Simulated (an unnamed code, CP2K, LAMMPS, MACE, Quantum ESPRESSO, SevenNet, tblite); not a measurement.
# Glassy 71GeO2-14Al2O3-14SrO (mol %) (66 atoms) under volume change, by several methods

Aim: pressure against volume for glassy 71GeO2-14Al2O3-14SrO (mol %) (66 atoms), with plane waves as the reference.

Results are calculated, not measured.

## Step 1: The cell

The cell holds 66 atoms (15 Ge, 6 Al, 3 Sr and 42 O), with edges of 9.79, 9.79 and 9.79 Å. Recipe: 66 atoms (15 Ge, 6 Al, 3 Sr, 42 O) placed at random at 3.73 g/cm³, melted at 4000 K for 10 ps at fixed volume with the Morse and Coulomb pair potential with partial charges (Pedone, Malavasi, Menziani, Cormack and Segre, J. Phys. Chem. B 110, 11780 (2006)). Quenched from 4000 K to 300 K at 20 K/ps and fixed volume, held 10 ps at zero pressure. Then the atoms were relaxed with MACE MP-0b3 medium in the fixed cell.

Bonds by pair of elements; cutoffs follow the first minimum of g(r), held within bounds set by covalent radii, and pairs that aren't listed don't count as bonded:

| pair A-B | cutoff (Å) | bonds | mean length (Å) | spread (Å) | shortest (Å) | B about A | A about B |
| --- | --- | --- | --- | --- | --- | --- | --- |
| O-Ge | 2.27 | 60 | 1.78 | 0.047 | 1.68 | 1.43 | 4 |
| O-Al | 2.19 | 24 | 1.78 | 0.051 | 1.70 | 0.571 | 4 |
| O-Sr | 3.18 | 21 | 2.71 | 0.206 | 2.28 | 0.5 | 7 |

## Step 2: The reference input

Quantum ESPRESSO 7.5: Kohn-Sham DFT, PBE, SSSP efficiency 1.3.0 pseudopotentials, plane waves. Its input, pw.in, for the unchanged cell:

```
&control
  calculation = 'scf'
  pseudo_dir = './pseudo'
  outdir = './tmp'
  disk_io = 'none'
  tprnfor = .true.
  tstress = .true.
/
&system
  ibrav = 0
  nat = 66
  ntyp = 4
  ecutwfc = 60
  ecutrho = 480
  nosym = .true.
  occupations = 'smearing'
  smearing = 'fd'
  degauss = 0.003675
/
&electrons
  conv_thr = 3.3e-07
  electron_maxstep = 100
  mixing_beta = 0.4
  mixing_mode = 'plain'
  diagonalization = 'david'
/
ATOMIC_SPECIES
Ge 72.630 Ge.upf
Al 26.982 Al.upf
Sr 87.620 Sr.upf
O 15.999 O.upf
CELL_PARAMETERS angstrom
9.78735 0.00000 0.00000
0.00000 9.78735 0.00000
0.00000 0.00000 9.78735
ATOMIC_POSITIONS crystal
Ge 0.83442 0.39943 0.71646
Ge 0.41004 0.77308 0.08406
Ge 0.51537 0.94195 0.36466
Ge 0.00217 0.91084 0.73200
[... 60 atom lines left out ...]
O 0.21777 0.27341 0.92248
O 0.16049 0.55241 0.87263
K_POINTS gamma
```

```console
$ OMP_NUM_THREADS=1 mpirun -np 2 pw.x -in pw.in > output.txt
```

Elapsed: 4.5 min, on 2 MPI ranks of Arm Neoverse V1, shared host; peak memory 2.7 GiB.

It converged with an r.m.s. force component of 0.088 eV/Å and a pressure of -0.27 GPa.

## Step 3: Levels of theory

Every level solves the same cells as single points. CPU time is summed over a level's finished runs, on a host shared with the other runs, so it is rough; the force column is the median over cells of the r.m.s. difference of force components from the reference.

```
                level                       basis or training data  k-points  runs finished  CPU time  peak memory (GiB)  force difference (meV/Å)
              QE, PBE      plane waves, SSSP efficiency, 60/480 Ry         Γ         3 of 3    28 min                2.8                 reference
CP2K double zeta, PBE         DZVP-UZH, GTH-PBE potentials, 600 Ry         Γ         3 of 3         -                  -                       114
CP2K double zeta, LDA  DZVP-MOLOPT-SR, GTH-PADE potentials, 600 Ry         Γ         3 of 3         -                  -                       313
      tblite GFN1-xTB   tight binding with its own dispersion term         Γ         3 of 3         -                  -                       336
   MACE MP-0b3 medium           trained on PBE(+U) plane-wave data         -         3 of 3         -                  -                        86
        SevenNet l3i5           trained on PBE(+U) plane-wave data         -         3 of 3         -                  -                        47
```

The reference's own r.m.s. force component runs from 86 to 88 meV/Å over these cells. MACE MP-0b3 medium relaxed the atoms, so in the cells that it relaxed its own forces are small, and its entry isn't an independent test there.

## Step 4: Pressure against volume

The cell is scaled evenly, and at each volume MACE MP-0b3 medium relaxes the atoms again before the single points. The unchanged volume is 14.205 Å³ an atom. Pressures in GPa:

| level | -3 % | 0 | +3 % |
| --- | --- | --- | --- |
| QE, PBE | 1.75 | -0.27 | -2.20 |
| CP2K double zeta, PBE | 2.97 | 0.94 | -0.96 |
| CP2K double zeta, LDA | -8.09 | -9.61 | -11.05 |
| tblite GFN1-xTB | -11.48 | -11.92 | -12.28 |
| MACE MP-0b3 medium | 1.49 | -0.43 | -2.27 |
| SevenNet l3i5 | 1.47 | -0.49 | -2.37 |

Energy less that of the unchanged cell at the same level, in meV an atom:

| level | -3 % | +3 % |
| --- | --- | --- |
| QE, PBE | 1.81 | 3.13 |
| CP2K double zeta, PBE | 1.88 | 3.02 |
| CP2K double zeta, LDA | -13.58 | 18.34 |
| tblite GFN1-xTB | -24.42 | 32.90 |
| MACE MP-0b3 medium | 0.65 | 3.65 |
| SevenNet l3i5 | 1.10 | 3.97 |

## Step 5: Moduli

From the three volumes nearest the unchanged one: B from the slope of pressure against ln V and from the curvature of the energy, the pressure that the slope of the energy implies, and the volume change at which the printed pressure crosses zero (a dash if it doesn't within the range).

| level | B from pressures (GPa) | B from energies (GPa) | printed pressure (GPa) | pressure from energies (GPa) | zero pressure at (%) |
| --- | --- | --- | --- | --- | --- |
| QE, PBE | 65.7 | 61.9 | -0.27 | -0.25 | -0.4 |
| CP2K double zeta, PBE | 65.5 | 61.4 | 0.94 | -0.21 | +1.5 |
| CP2K double zeta, LDA | 49.4 | 59.6 | -9.61 | -6.00 | - |
| tblite GFN1-xTB | 13.4 | 106.3 | -11.92 | -10.77 | - |
| MACE MP-0b3 medium | 62.6 | 53.8 | -0.43 | -0.56 | -0.7 |
| SevenNet l3i5 | 64.0 | 63.5 | -0.49 | -0.54 | -0.8 |

As a check by hand on the reference: from -3 to +3 % the pressure falls by 3.94 GPa while ln V grows by 0.0600, a ratio of 65.7 GPa.

Gap between the highest filled and the lowest empty level on the runs' k-points, in eV:

| level | -3 % | 0 | +3 % |
| --- | --- | --- | --- |
| QE, PBE | 2.38 | 2.20 | 2.08 |
| CP2K double zeta, PBE | 2.29 | 2.11 | 1.98 |
| CP2K double zeta, LDA | 2.18 | 2.01 | 1.88 |

## Step 6: Outcome

The plane-wave reference (PBE) gives a bulk modulus of 65.7 GPa from its pressures, at a volume where its pressure is -0.27 GPa; that pressure crosses zero at -0.4 %. Other programs at PBE: CP2K double zeta, PBE 65.5 GPa (+0 %); its pressure lies +1.21 GPa from the reference's. Other functionals: CP2K double zeta, LDA 49.4 GPa (-25 %); its pressure lies -9.34 GPa from the reference's.

Learned potentials: MACE MP-0b3 medium 62.6 GPa (-5 %) and SevenNet l3i5 64.0 GPa (-2 %); their pressures lie -0.23 to -0.16 GPa from the reference's. Tight binding: tblite GFN1-xTB 13.4 GPa (-80 %); its pressure lies -11.66 GPa from the reference's. The moduli are read at one volume but at unlike pressures, and a cell under tension is as a rule softer than one under compression. Moduli from the energies run from 54 to 106 GPa and part from those from pressures by as much as +692 % (tblite GFN1-xTB); they rest on small differences of energy, and for levels other than MACE MP-0b3 medium they hold the work of leftover forces. Printed pressure and the slope of the energy part noticeably for CP2K double zeta, LDA; the atoms move along a path that isn't these levels' own, so their forces do work along it, and an error in the stress can't be told from that. The reference's gap falls as the cell grows, from 2.38 eV at -3 % to 2.08 eV at +3 %.

**Limits.** The atoms follow MACE MP-0b3 medium, not each level's own minimum, so these moduli only approach relaxed ones and hang on that choice. Three points at finite strain give rough moduli, at the given volume rather than at zero pressure. Pressures at a fixed plane-wave cutoff or in a small atom-centred basis hold some basis error. The quench rate of 20 K/ps is many orders above laboratory rates, so the cell is likely richer in defects and strain than a real sample. The reference samples only Γ, in a cell whose shortest periodic width is 10 Å. The reference isn't exact: its cutoffs and mesh weren't converged further here. Spin–orbit coupling is left out. Where levels are smeared, the DFT runs use Fermi–Dirac occupations at 580 K (0.05 eV), and energies are free energies.

[Logs are printed without paths, hosts, clocks, repeated set-up lines and the standing remarks that a program may print on its own settings, such as how far it seeks lower states.]

[Hosts, paths, dates, database ids (printed as entryN), source tags and the programs' standing remarks are cut or masked in the printed files.]
